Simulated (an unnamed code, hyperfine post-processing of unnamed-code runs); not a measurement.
# A contact shift by hand: 87Rb in Rb2MnF5

A spin-polarised calculation (DFT, PBEsol+U, plane-wave PAW, default files (PAW set soft_2), collinear spin, scalar-relativistic; the unnamed code) with all Mn moments parallel (S = 2 each) puts a spin density ρ↑ − ρ↓ of 0.02937 e/Å³, counted along the moments, at one Rb nucleus (4 Mn through links of 90 to 95° (12)). Take g = 2, spin-only moments and Θ = 0 K (a pure Curie law); γ/2π of 87Rb is 13.9814 MHz/T.

**Task.** Find the contact field, the hyperfine constant and the contact shift at 298 K and 250 K, supposing that the crystal is a paramagnet with these local moments at both.

1. A spin density ρ_s carries a moment density μB ρ_s, and the contact field is B_c = (2μ₀/3) μB ρ_s. For 1 e/Å³ that is 7.769 T, so B_c = 0.2282 T.

2. With H = A S·I summed over the ions, A = γB_c/(2πS) = 13.9814 × 0.2282 / 2 = 1.60 MHz.

3. In a field B0 the paramagnet reaches only a fraction of saturation, M/M_sat = g μB (S + 1) B0 / [3 k_B (T − Θ)]. At 298 K this is 4.5081e-03 per tesla, or 4.24 % at 9.4 T.

4. The shift is that fraction of B_c over B0, so B0 drops out: δ = 0.2282 × 4.5081e-03 × 10⁶ = 1030 ppm at 298 K.

5. At 250 K it scales by (298 − Θ)/(250 − Θ) = 1.192, to 1230 ppm.

6. The sign says that the spin at the nucleus is parallel to the Mn moments, as where half-filled orbitals delocalise onto the site. Over this level and the 2 others of the session's ladder with the same moment and an open gap (any hybrids aside), the field runs from 0.0359 to 0.243 T. Spin flips in this cell gave a rough Θ of -245 K, not relied on, which would scale the first shift by 0.55. Orbital and pseudocontact parts are not included.

Measured cost: 17 s on 4 threads of Arm Neoverse V2, shared host (unnamed code, SCF and fields at the nuclei, PBEsol+U, spin-polarised, Rb2MnF5, 16 atoms, k-mesh 3×4×4, cutoff 420 eV).

[Hosts, paths, dates, database ids (printed as entryN), source tags and the programs' standing remarks are cut or masked in the printed files.]
